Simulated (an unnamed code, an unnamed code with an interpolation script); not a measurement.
# G0W0 band structure of TlInSe2 (I4/mcm), part 2 of 3

Wanted: quasiparticle gap and band widths of TlInSe2 (I4/mcm) over the whole zone.

unnamed code; LDA, Wannier functions and G0W0, plane waves, PAW. Known limits of the many-body steps: not at the basis limit; no spin-orbit coupling.

So far. Step 2 (LDA bands): The gap is direct, at (-0.500, 0.500, 0.500).

## (3) Wannier functions (In:5s In:5p Se:4p Tl:6s Tl:6p) on 8×8×8

Localised functions give a small Hamiltonian that interpolates between mesh points at no cost.

This step: maximally localised Wannier functions, LDA, plane waves, PAW; PAW set soft_1.

File input.yaml:

```yaml
crystal:
  lattice:
    - [-4.032, 4.032, 3.4165]
    - [4.032, -4.032, 3.4165]
    - [4.032, 4.032, -3.4165]
  atoms:
    - { symbol: Tl, position: [0.25, 0.25, 0.0] }
    - { symbol: Tl, position: [0.75, 0.75, 0.0] }
    - { symbol: In, position: [0.75, 0.25, 0.5] }
    - { symbol: In, position: [0.25, 0.75, 0.5] }
    - { symbol: Se, position: [0.674, 0.174, 0.848] }
    - { symbol: Se, position: [0.174, 0.326, 0.5] }
    - { symbol: Se, position: [0.326, 0.826, 0.152] }
    - { symbol: Se, position: [0.826, 0.674, 0.5] }
kpoints:
  mp_grid: { grid: [4, 4, 4] }
hamiltonian:
  xc: lda
  pseudopotentials: { kind: paw, paw: { folder: soft_1 }, xc_functional: pbe }
scf:
  occupations: { method: fixed }
  n_extra_bands: 118
output:
  wannier:
    kmesh: [8, 8, 8]
    projections:
      - { species: In, l: s, shell: 5 }
      - { species: In, l: p, shell: 5 }
      - { species: Se, l: p, shell: 4 }
      - { species: Tl, l: s, shell: 6 }
      - { species: Tl, l: p, shell: 6 }
    minimise: true
    write_hr: true
    seedname: w
    conv_tol: 1.0e-06
    max_iter: 20000
    stability_check: false
    disentanglement:
      window: [0.6, 16.68]
      frozen_window: [0.6, 11.07]
      conv_tol: 1.0e-08
```

Started as:

```
$ dft run input.yaml --threads 2 --pin off --max-ram 92160MiB --backend cuda --events-out ev --progress --plain --runs-dir out --devices 1 --max-vram 13GiB
```

Numbers of over 12 decimals in the logs are rounded to 6 here.

Output:

```text
[...]
GPUs: using 1 of 1 available (devices: 1).
[...]
GPU FFT provider: cuFFT
GPU libraries: cuBLAS 13.8.2, cuFFT 12.4.0, cuSOLVER 12.3.4
Crystal: 8 atoms, lattice volume = 222.168 Å³
Basis set: ecut = 420 eV, 4367 PW (Γ)
Bands: 176, of which v1, the nominal top of the filled ones, is band 58 counted from 1 (57 counted from 0)
Symmetry: 16 space group operations
[...]
k-points: 13 of 64
[...]
GPU buffer pool allocated for 91125 grid points (all kernels)
[...]
SCF iter   1: F=—  HF=-54749.376902 eV  |F-HF|=—  |Δ(HF+E_count)|=         —  Δρ=3.62e-2  dr2=4.55e0  ethr=3.10e-3  ⟨swp⟩=4.2  Hψ=7643  notcnv=0  defer=1470
[...]
SCF iter   8: F=-54747.576216 eV  HF=-54747.576216 eV  |F-HF|=1.10e-8  |Δ(HF+E_count)|=   5.59e-8  Δρ=3.08e-6  dr2=1.58e-8  ethr=8.62e-11  ⟨swp⟩=13.8  Hψ=18537  notcnv=0
SCF 1 converged in 8 iterations: F = -54747.576216 eV  dr2 = 1.58e-8
[...]
NSCF: frozen V_eff on 13 k-points
the band table was solved once the SCF had ended and its energy, with any forces and stress, was formed, with the checks that follow a solve (7698 applications of the Hamiltonian). They found nothing against the state; the energy, forces and stress were not computed again (output.eigenvalues in the input reference)
[...]
the Wannier pass solved 63 of the 512 points of its mesh, and has the states at the others by symmetry: states obtained by the crystal's operations at points that were solved too leave a residual of 5.76e-13 eV (read by the count's bands and the next), within 6.67e-6 eV
SCF converged after 8 iterations
Free energy (F): -54747.576216 eV
[...]
Internal energy: -54747.576216 eV  (E = F + TS)
E sigma→0 (E₀):  -54747.576216 eV
Fermi energy:    7.643032 eV
[...]
--- Band table (eV; the first three rows and the last of 13) ---
  k-point 0: bands = [... 54 lower, 6.3982, 6.3982, 6.4757, 6.6410, 9.2903, 10.3270, 10.5481, 11.3550, ... 114 higher]
  k-point 1: bands = [... 54 lower, 5.8296, 6.3717, 6.7103, 6.8318, 8.9834, 9.8032, 9.8556, 11.2986, ... 114 higher]
  k-point 2: bands = [... 54 lower, 5.9304, 6.3964, 6.4352, 6.7961, 9.0948, 9.1776, 9.3164, 10.2442, ... 114 higher]
  k-point 12: bands = [... 54 lower, 6.0826, 6.0826, 6.7581, 7.6430, 8.0687, 9.8237, 10.0492, 10.0492, ... 114 higher]
Wannier search: line search 1 of at most 20000: gauge-dependent spread (as the search counts it) 20.5894982 Å², largest recent change 1.5e0 Å² against conv_tol 1.0e-6 Å², 0 stops escaped
```

The job ended after 57 s (1 × NVIDIA H100 80GB HBM3 (shared by 6 runs) with 2 threads of AMD EPYC 7R13 (Zen 3), shared host; peak memory 4.1 GiB; 70 s of CPU time).

w.win, one line in 2:

```text
! dft wannier90 interface
! states of the run's bands (counted from 1): 1-78
num_wann  = 28
conv_tol = 1e-6
dis_win_min = 0.6
dis_froz_min = 0.6
dis_num_iter = 10000
guiding_centres = true

Ang
                    4.032                   -4.032                   3.4165
end unit_cell_cart
begin atoms_frac
Tl                      0.75                     0.75                      0.0
In                      0.25                     0.75                      0.5
Se                     0.174                    0.326                      0.5
Se                     0.826                    0.674                      0.5
```

Numbers from this step:

```
gauge-invariant spread     : 73.80 Å²
diagonal spread            : 0.03835 Å²
off-diagonal spread        : 17.85 Å²
total spread               : 91.69 Å²
least projectability       : 0.3978
localisation steps         : 46
disentanglement steps      : 111
r.m.s. interpolation error : 2.76e-4 eV
r.m.s. error near the gap  : 3.56e-4 eV
```

Near the gap the model misses directly solved bands by 0.4 meV r.m.s. and by 3 meV at most in the window tested. This tests the starting bands, not the corrections carried with them.

Wannier functions, by row:

| function | x (Å) | y (Å) | z (Å) | spread (Å²) | nearest atom | distance (Å) |
| --- | --- | --- | --- | --- | --- | --- |
| 1 | 0 | 4.032 | 1.708 | 2.651 | In3 | 0 |
| 2 | 4.032 | 0 | 1.708 | 2.651 | In4 | 0 |
| 3 | 0 | 4.032 | 1.708 | 5.477 | In3 | 0 |
| 4 | 0 | 4.032 | 1.708 | 4.732 | In3 | 0 |
| 5 | 0 | 4.032 | 1.708 | 4.732 | In3 | 0 |
| 6 | 4.032 | 0 | 1.708 | 5.477 | In4 | 0 |
| 7 | 4.032 | 0 | 1.708 | 4.732 | In4 | 0 |
| 8 | 4.032 | 0 | 1.708 | 4.732 | In4 | 0 |
| 9 | 1.426 | 5.458 | 0 | 2.207 | Se5 | 0.032 |
| 10 | 1.471 | 5.441 | 0 | 2.131 | Se5 | 0.069 |
| 11 | 1.409 | 5.503 | 0 | 2.131 | Se5 | 0.069 |
| 12 | 2.606 | 1.426 | 0 | 2.207 | Se6 | 0.032 |
| 13 | 2.561 | 1.409 | 0 | 2.131 | Se6 | 0.069 |
| 14 | 2.623 | 1.471 | 0 | 2.131 | Se6 | 0.069 |
| 15 | 2.606 | -1.426 | 3.417 | 2.207 | Se7 | 0.032 |
| 16 | 2.561 | -1.409 | 3.416 | 2.131 | Se7 | 0.069 |
| 17 | 2.623 | -1.471 | 3.416 | 2.131 | Se7 | 0.069 |
| 18 | 1.426 | 2.606 | 3.417 | 2.207 | Se8 | 0.032 |
| 19 | 1.471 | 2.623 | 3.416 | 2.131 | Se8 | 0.069 |
| 20 | 1.409 | 2.561 | 3.417 | 2.131 | Se8 | 0.069 |
| 21 | 0 | 0 | 1.708 | 2.045 | Tl1 | 0 |
| 22 | 0 | 0 | 5.125 | 2.045 | Tl2 | 0 |
| 23 | 0 | 0 | 1.708 | 4.659 | Tl1 | 0 |
| 24 | 0 | 0 | 1.708 | 4.304 | Tl1 | 0 |
| 25 | 0 | 0 | 1.708 | 4.304 | Tl1 | 0 |
| 26 | 0 | 0 | 5.125 | 4.659 | Tl2 | 0 |
| 27 | 0 | 0 | 5.125 | 4.304 | Tl2 | 0 |
| 28 | 0 | 0 | 5.125 | 4.304 | Tl2 | 0 |

Frozen up to 3.43 eV; above it the model need not follow the bands. The electronic bands at the labelled points (eV, zero at the valence-band top):

| point | band 55 | band 56 | band 57 | band 58 | band 59 | band 60 | band 61 | band 62 |
| --- | --- | --- | --- | --- | --- | --- | --- | --- |
| Γ | -1.24 | -1.24 | -1.17 | -1.00 | 1.65 | 2.68 | 2.91 | 3.71 |
| halfway | -1.81 | -1.27 | -0.93 | -0.81 | 1.34 | 2.16 | 2.21 | 3.66 |
| X | -1.71 | -1.25 | -1.21 | -0.85 | 1.45 | 1.53 | 1.67 | 2.60 |
| halfway | -1.57 | -1.50 | -1.22 | -0.48 | 0.70 | 1.75 | 2.17 | 2.73 |
| M | -1.56 | -1.56 | -0.89 | 0.00 | 0.43 | 2.18 | 2.41 | 2.41 |
| halfway | -1.64 | -1.47 | -1.36 | -0.76 | 1.54 | 1.70 | 1.87 | 3.49 |
| Γ | -1.24 | -1.24 | -1.17 | -1.00 | 1.65 | 2.68 | 2.91 | 3.71 |
| halfway | -1.31 | -1.31 | -0.96 | -0.93 | 1.41 | 2.32 | 2.45 | 2.45 |
| Z | -1.52 | -1.52 | -0.89 | -0.03 | 0.58 | 1.92 | 1.92 | 2.40 |
| jump to Z0 | -1.52 | -1.52 | -0.89 | -0.03 | 0.58 | 1.92 | 1.92 | 2.40 |
| halfway | -1.55 | -1.55 | -0.89 | -0.01 | 0.46 | 2.20 | 2.20 | 2.24 |
| M | -1.56 | -1.56 | -0.89 | 0.00 | 0.43 | 2.18 | 2.41 | 2.41 |
| jump to X | -1.71 | -1.25 | -1.21 | -0.85 | 1.45 | 1.53 | 1.67 | 2.60 |
| halfway | -1.58 | -1.55 | -1.02 | -0.77 | 0.79 | 2.16 | 2.61 | 2.91 |
| P | -1.67 | -1.67 | -1.05 | -1.05 | 1.59 | 1.59 | 3.57 | 3.57 |
| halfway | -1.60 | -1.60 | -1.16 | -1.16 | 1.64 | 1.64 | 3.30 | 3.30 |
| N | -1.40 | -1.40 | -1.10 | -1.10 | 1.67 | 1.67 | 2.93 | 2.93 |
| halfway | -1.64 | -1.34 | -1.28 | -0.90 | 1.82 | 2.01 | 2.58 | 3.42 |
| Γ | -1.24 | -1.24 | -1.17 | -1.00 | 1.65 | 2.68 | 2.91 | 3.71 |

The same for Kohn-Sham, solved directly:

| point | band 55 | band 56 | band 57 | band 58 | band 59 | band 60 | band 61 | band 62 |
| --- | --- | --- | --- | --- | --- | --- | --- | --- |
| Γ | -1.24 | -1.24 | -1.17 | -1.00 | 1.65 | 2.68 | 2.91 | 3.71 |
| X | -1.71 | -1.25 | -1.21 | -0.85 | 1.45 | 1.53 | 1.67 | 2.60 |
| M | -1.56 | -1.56 | -0.88 | 0.00 | 0.43 | 2.18 | 2.41 | 2.41 |
| Γ | -1.24 | -1.24 | -1.17 | -1.00 | 1.65 | 2.68 | 2.91 | 3.71 |
| Z | -1.52 | -1.52 | -0.89 | -0.04 | 0.58 | 1.92 | 1.92 | 2.40 |
| Z0 | -1.52 | -1.52 | -0.89 | -0.04 | 0.58 | 1.92 | 1.92 | 2.40 |
| M | -1.56 | -1.56 | -0.88 | 0.00 | 0.43 | 2.18 | 2.41 | 2.41 |
| X | -1.71 | -1.25 | -1.21 | -0.85 | 1.45 | 1.53 | 1.67 | 2.60 |
| P | -1.67 | -1.67 | -1.05 | -1.05 | 1.59 | 1.59 | 3.56 | 3.56 |
| N | -1.40 | -1.40 | -1.10 | -1.10 | 1.67 | 1.67 | 2.93 | 2.93 |
| Γ | -1.24 | -1.24 | -1.17 | -1.00 | 1.65 | 2.68 | 2.91 | 3.71 |

## (4) G0W0 at every point of the mesh: 4×4×4 mesh, 747 empty bands, screening to 130 eV, PAW set soft_1 files

G0W0 replaces the xc potential by the self-energy, built once from these orbitals. Only a window of levels is corrected, while the sums run over the empty bands that the input names.

This step: G0W0 on LDA, plane waves, PAW; PAW set soft_1.

input.yaml, the sections that differ from step 3:

```yaml
scf:
  occupations: { method: fixed }
gw:
  n_empty_bands: 747
  ecut_chi: 130.0
  qp_bands: [v14, c7]
  screening: { model: contour_deformation }
# crystal, kpoints, hamiltonian: as in step 3
# output: removed
```

Output:

```text
GPUs: using 1 of 1 available (devices: 1).
[...]
GPU FFT provider: cuFFT
GPU libraries: cuBLAS 13.8.2, cuFFT 12.4.0, cuSOLVER 12.3.4
Crystal: 8 atoms, lattice volume = 222.168 Å³
Basis set: ecut = 420 eV, 4367 PW (Γ)
Bands: 70, of which v1, the nominal top of the filled ones, is band 58 counted from 1 (57 counted from 0)
Symmetry: 16 space group operations
[...]
k-points: 13 of 64
[...]
GPU buffer pool allocated for 91125 grid points (all kernels)
[...]
SCF iter   1: F=—  HF=-54749.379972 eV  |F-HF|=—  |Δ(HF+E_count)|=         —  Δρ=3.62e-2  dr2=4.56e0  ethr=3.10e-3  ⟨swp⟩=4.9  Hψ=2935  notcnv=0  defer=122
[...]
SCF iter   9: F=-54747.576216 eV  HF=-54747.576216 eV  |F-HF|=1.78e-9  |Δ(HF+E_count)|=   1.70e-8  Δρ=1.28e-6  dr2=3.28e-9  ethr=8.62e-11  ⟨swp⟩=9.8  Hψ=3690  notcnv=0
SCF 1 converged in 9 iterations: F = -54747.576216 eV  dr2 = 3.28e-9
[...]
G₀W₀ screening: q 1/13
[... further progress lines ...]
[...]
SCF converged after 9 iterations
Free energy (F): -54747.576216 eV
[...]
Internal energy: -54747.576216 eV  (E = F + TS)
E sigma→0 (E₀):  -54747.576216 eV
Fermi energy:    7.643054 eV
[...]
--- Band table (eV; the first three rows and the last of 13) ---
  k-point 0: bands = [... 54 lower, 6.3982, 6.3982, 6.4757, 6.6410, 9.2903, 10.3270, 10.5481, 11.3550, ... 8 higher]
  k-point 1: bands = [... 54 lower, 5.8296, 6.3717, 6.7104, 6.8319, 8.9834, 9.8032, 9.8556, 11.2986, ... 8 higher]
  k-point 2: bands = [... 54 lower, 5.9304, 6.3965, 6.4352, 6.7961, 9.0948, 9.1777, 9.3164, 10.2443, ... 8 higher]
  k-point 12: bands = [... 54 lower, 6.0826, 6.0826, 6.7581, 7.6431, 8.0687, 9.8237, 10.0492, 10.0492, ... 8 higher]
--- G₀W₀: contour deformation, 8 samples at zero and on the imaginary axis and 3 off it, 64 q-points, 747 empty bands' worth ---
  eigenvalues of the whole cell's RPA ε∞ on this k-mesh (on a slab, of 1 + 4πα/V) = 9.7752, 9.7752, 10.3956; static W/v taken at q = 0 is 0.100166
  bands read: the sum over 805 bands ends inside a degenerate multiplet in 2 slots, whose members it reads at an even weight; the widest, k=5: bands 805 to 806 (counted from 1) at 1/2 each
    ik  band        ε_KS         Σx   Σc(E_QP)       V_xc       Z   E_QP_lin       E_QP  E_QP is
     0    45      1.4977   -17.5717     2.7258   -14.2939  0.7221     0.9372     0.9457  root
     0    46      2.3787   -17.3157     2.6691   -14.3135  0.7194     2.0454     2.0456  root
     0    47      3.1600   -18.1010     2.0130   -15.7859  0.7265     2.8577     2.8579  root
     0    48      3.4116   -16.3076     2.8547   -13.0797  0.6965     3.0378     3.0384  root
     0    49      3.4709   -16.9723     1.3237   -15.0958  0.7432     2.9114     2.9181  root
     0    50      3.9406   -15.6798     2.5118   -12.7963  0.6863     3.5662     3.5690  root
     0    51      3.9406   -15.6798     2.5118   -12.7963  0.6863     3.5662     3.5690  root
     0    52      4.1524   -15.5634     2.8059   -12.3888  0.6742     3.7837     3.7838  root
     0    53      4.1524   -15.5634     2.8059   -12.3888  0.6742     3.7837     3.7838  root
     0    54      4.6818   -15.0299     2.4751   -12.2248  0.6809     4.3469     4.3518  root
     0    55      6.3982   -16.8651     1.7298   -14.7341  0.7388     5.9930     5.9969  root
     0    56      6.3982   -16.8651     1.7298   -14.7341  0.7388     5.9930     5.9969  root
     0    57      6.4757   -17.4664     1.4864   -15.6082  0.7452     6.1012     6.1040  root
     0    58      6.6410   -17.3576     1.9788   -14.9373  0.7303     6.1945     6.1997  root
[...]
12    61     10.0492    -8.7189    -3.6367   -12.7397  0.7777    10.4360    10.4332  root
    12    62     10.0492    -8.7189    -3.6367   -12.7397  0.7777    10.4360    10.4332  root
    12    63     10.5011    -7.4979    -3.8688   -11.7533  0.7732    10.8908    10.8876  root
    12    64     10.5011    -7.4979    -3.8688   -11.7533  0.7732    10.8908    10.8876  root
    12    65     10.8742   -11.1534    -4.5590   -16.2987  0.7411    11.4693    11.4605  root
```

It took 2.1 min on 1 × NVIDIA H100 80GB HBM3 (shared by 6 runs) with 2 threads; peak memory 2.7 GiB; 3.2 min of CPU time.

Numbers from this step:

* bands summed: 805
* RPA ε∞ on this mesh (eigenvalues): 9.775, 9.775, 10.40
* plane waves in the screening matrix: 743
* q-points in the mesh: 64
* G0W0 gap on the mesh: 1.157 eV
* k of the valence top: -0.5, -0.5, -0.5
* k of the conduction bottom: -0.5, -0.5, -0.5
* starting gap on the mesh: 0.4257 eV
* Z at the valence top: 0.7561
* Z at the conduction bottom: 0.7920
* least direct G0W0 gap on the computed points: 1.157 eV

The gap on the mesh goes from 0.43 eV to 1.16 eV, a correction of +0.73 eV. Between the two edge states, bare exchange in place of the xc potential would open the gap by 4.87 eV, and correlation takes back 4.14 eV.

## (5) Interpolating the corrections

A script adds the corrections, carried to the Wannier functions and back, to the LDA levels, along the path and on a 9×9×9 mesh.

- G0W0 gap over the zone: 1.157 eV
- valence top at: M
- conduction bottom at: M
- starting gap over the zone: 0.426 eV
- least direct G0W0 gap: 1.157 eV
- G0W0 gap on the mesh: 1.157 eV
- valence width, start: 6.890 eV
- valence width, G0W0: 7.073 eV
- gap by a rigid shift: 1.157 eV

Levels solved directly plus the interpolated quasiparticle correction. Limits: finite bands, cutoff and mesh; no spin-orbit coupling. Quasiparticle bands along the path, in eV, zero at the valence-band top of each set:

| point | band 55 | band 56 | band 57 | band 58 | band 59 | band 60 |
| --- | --- | --- | --- | --- | --- | --- |
| Γ | -1.28 | -1.28 | -1.17 | -1.08 | 2.45 | 3.56 |
| halfway | -1.87 | -1.28 | -0.97 | -0.86 | 2.12 | 2.87 |
| X | -1.75 | -1.33 | -1.21 | -0.88 | 2.13 | 2.35 |
| halfway | -1.59 | -1.55 | -1.29 | -0.50 | 1.42 | 2.59 |
| M | -1.62 | -1.62 | -0.94 | 0.00 | 1.16 | 3.05 |
| halfway | -1.67 | -1.51 | -1.38 | -0.80 | 2.23 | 2.47 |
| Γ | -1.28 | -1.28 | -1.17 | -1.08 | 2.45 | 3.56 |
| halfway | -1.37 | -1.37 | -1.02 | -0.98 | 2.22 | 3.18 |
| Z | -1.57 | -1.57 | -0.94 | -0.01 | 1.28 | 2.64 |
| jump to Z0 | -1.57 | -1.57 | -0.94 | -0.01 | 1.28 | 2.64 |
| halfway | -1.61 | -1.61 | -0.94 | 0.00 | 1.18 | 2.95 |
| M | -1.62 | -1.62 | -0.94 | 0.00 | 1.16 | 3.05 |
| jump to X | -1.75 | -1.33 | -1.21 | -0.88 | 2.13 | 2.35 |
| halfway | -1.62 | -1.62 | -1.02 | -0.77 | 1.50 | 2.93 |
| P | -1.73 | -1.73 | -1.10 | -1.10 | 2.42 | 2.42 |
| halfway | -1.66 | -1.66 | -1.21 | -1.21 | 2.46 | 2.46 |
| N | -1.44 | -1.44 | -1.15 | -1.15 | 2.46 | 2.46 |
| halfway | -1.67 | -1.38 | -1.34 | -0.95 | 2.63 | 2.82 |
| Γ | -1.28 | -1.28 | -1.17 | -1.08 | 2.45 | 3.56 |

The same for LDA:

| point | band 55 | band 56 | band 57 | band 58 | band 59 | band 60 |
| --- | --- | --- | --- | --- | --- | --- |
| Γ | -1.24 | -1.24 | -1.17 | -1.00 | 1.65 | 2.68 |
| X | -1.71 | -1.25 | -1.21 | -0.85 | 1.45 | 1.53 |
| M | -1.56 | -1.56 | -0.88 | 0.00 | 0.43 | 2.18 |
| Γ | -1.24 | -1.24 | -1.17 | -1.00 | 1.65 | 2.68 |
| Z | -1.52 | -1.52 | -0.89 | -0.04 | 0.58 | 1.92 |
| Z0 | -1.52 | -1.52 | -0.89 | -0.04 | 0.58 | 1.92 |
| M | -1.56 | -1.56 | -0.88 | 0.00 | 0.43 | 2.18 |
| X | -1.71 | -1.25 | -1.21 | -0.85 | 1.45 | 1.53 |
| P | -1.67 | -1.67 | -1.05 | -1.05 | 1.59 | 1.59 |
| N | -1.40 | -1.40 | -1.10 | -1.10 | 1.67 | 1.67 |
| Γ | -1.24 | -1.24 | -1.17 | -1.00 | 1.65 | 2.68 |

Minima of the lowest conduction band, from levels solved directly at the displaced points, plus the interpolated correction; masses are left empty at degenerate points, on flat bands and where the interpolated correction rules the curvature; G0W0 masses are rough. Conduction valleys, by row:

| point | k (reciprocal lattice) | valleys in the zone | G0W0 level above the valence top (eV) | LDA level above the valence top (eV) | G0W0 principal masses (m_e) | LDA principal masses (m_e) |
| --- | --- | --- | --- | --- | --- | --- |
| M | -0.500 -0.500 -0.500 | 1 | 1.157 | 0.426 | 0.316 0.316 0.621 | 0.334 0.334 0.453 |
| - | 0.125 0.125 0.375 | 4 | 1.496 | 0.792 | 0.165 0.188 0.234 | 0.193 0.232 0.310 |
| - | 0.000 0.000 0.250 | 4 | 2.121 | 1.34 | 0.289 0.390 1.174 | 0.326 0.405 0.721 |

Second differences of levels solved directly at the displaced points, plus the interpolated correction, at the quasiparticle band edges; no spin-orbit coupling; left empty where the band is flat or the interpolated correction rules the curvature. Effective masses, by row:

| carrier | point | Cartesian direction | band | LDA mass (m_e) | G0W0 mass (m_e) |
| --- | --- | --- | --- | --- | --- |
| hole | M | 100 | 58 | 0.316 | 0.297 |
| hole | M | 010 | 58 | 0.316 | 0.297 |
| hole | M | 110 | 58 | 0.316 | 0.297 |
| hole | M | 111 | 58 | 0.438 | 0.438 |
| electron | M | 100 | 59 | 0.332 | 0.314 |
| electron | M | 010 | 59 | 0.332 | 0.314 |
| electron | M | 110 | 59 | 0.332 | 0.314 |
| electron | M | 111 | 59 | 0.365 | 0.376 |

Corrections by starting level (eV, on the run's own energy scale, so only their differences matter):

| start | correction |
| --- | --- |
| -6.89 | −0.55 |
| -5.82 | −0.44 |
| -5.37 | −0.31 |
| -3.83 | −0.38 |
| -3.17 | −0.38 |
| -2.53 | −0.40 |
| -2.14 | −0.40 |
| -1.75 | −0.41 |
| -1.47 | −0.42 |
| -1.10 | −0.42 |
| -0.48 | −0.39 |
| 1.21 | +0.42 |
| 1.82 | +0.44 |
| 2.41 | +0.38 |
| 3.34 | +0.37 |
| 3.79 | +0.40 |
| 4.88 | +0.46 |

[end of part 2 of 3]

[Paths, hosts, dates, memory and timing lines, banners, echoed tables and standing remarks are left out of the program output.]

[Logs are printed without paths, hosts, clocks, repeated set-up lines and the standing remarks that a program may print on its own settings, such as how far it seeks lower states.]

[Runs of the session that timed out or met a known fault of the program may be left out.]

[Hosts, paths, dates, database ids (printed as entryN), source tags and the programs' standing remarks are cut or masked in the printed files.]
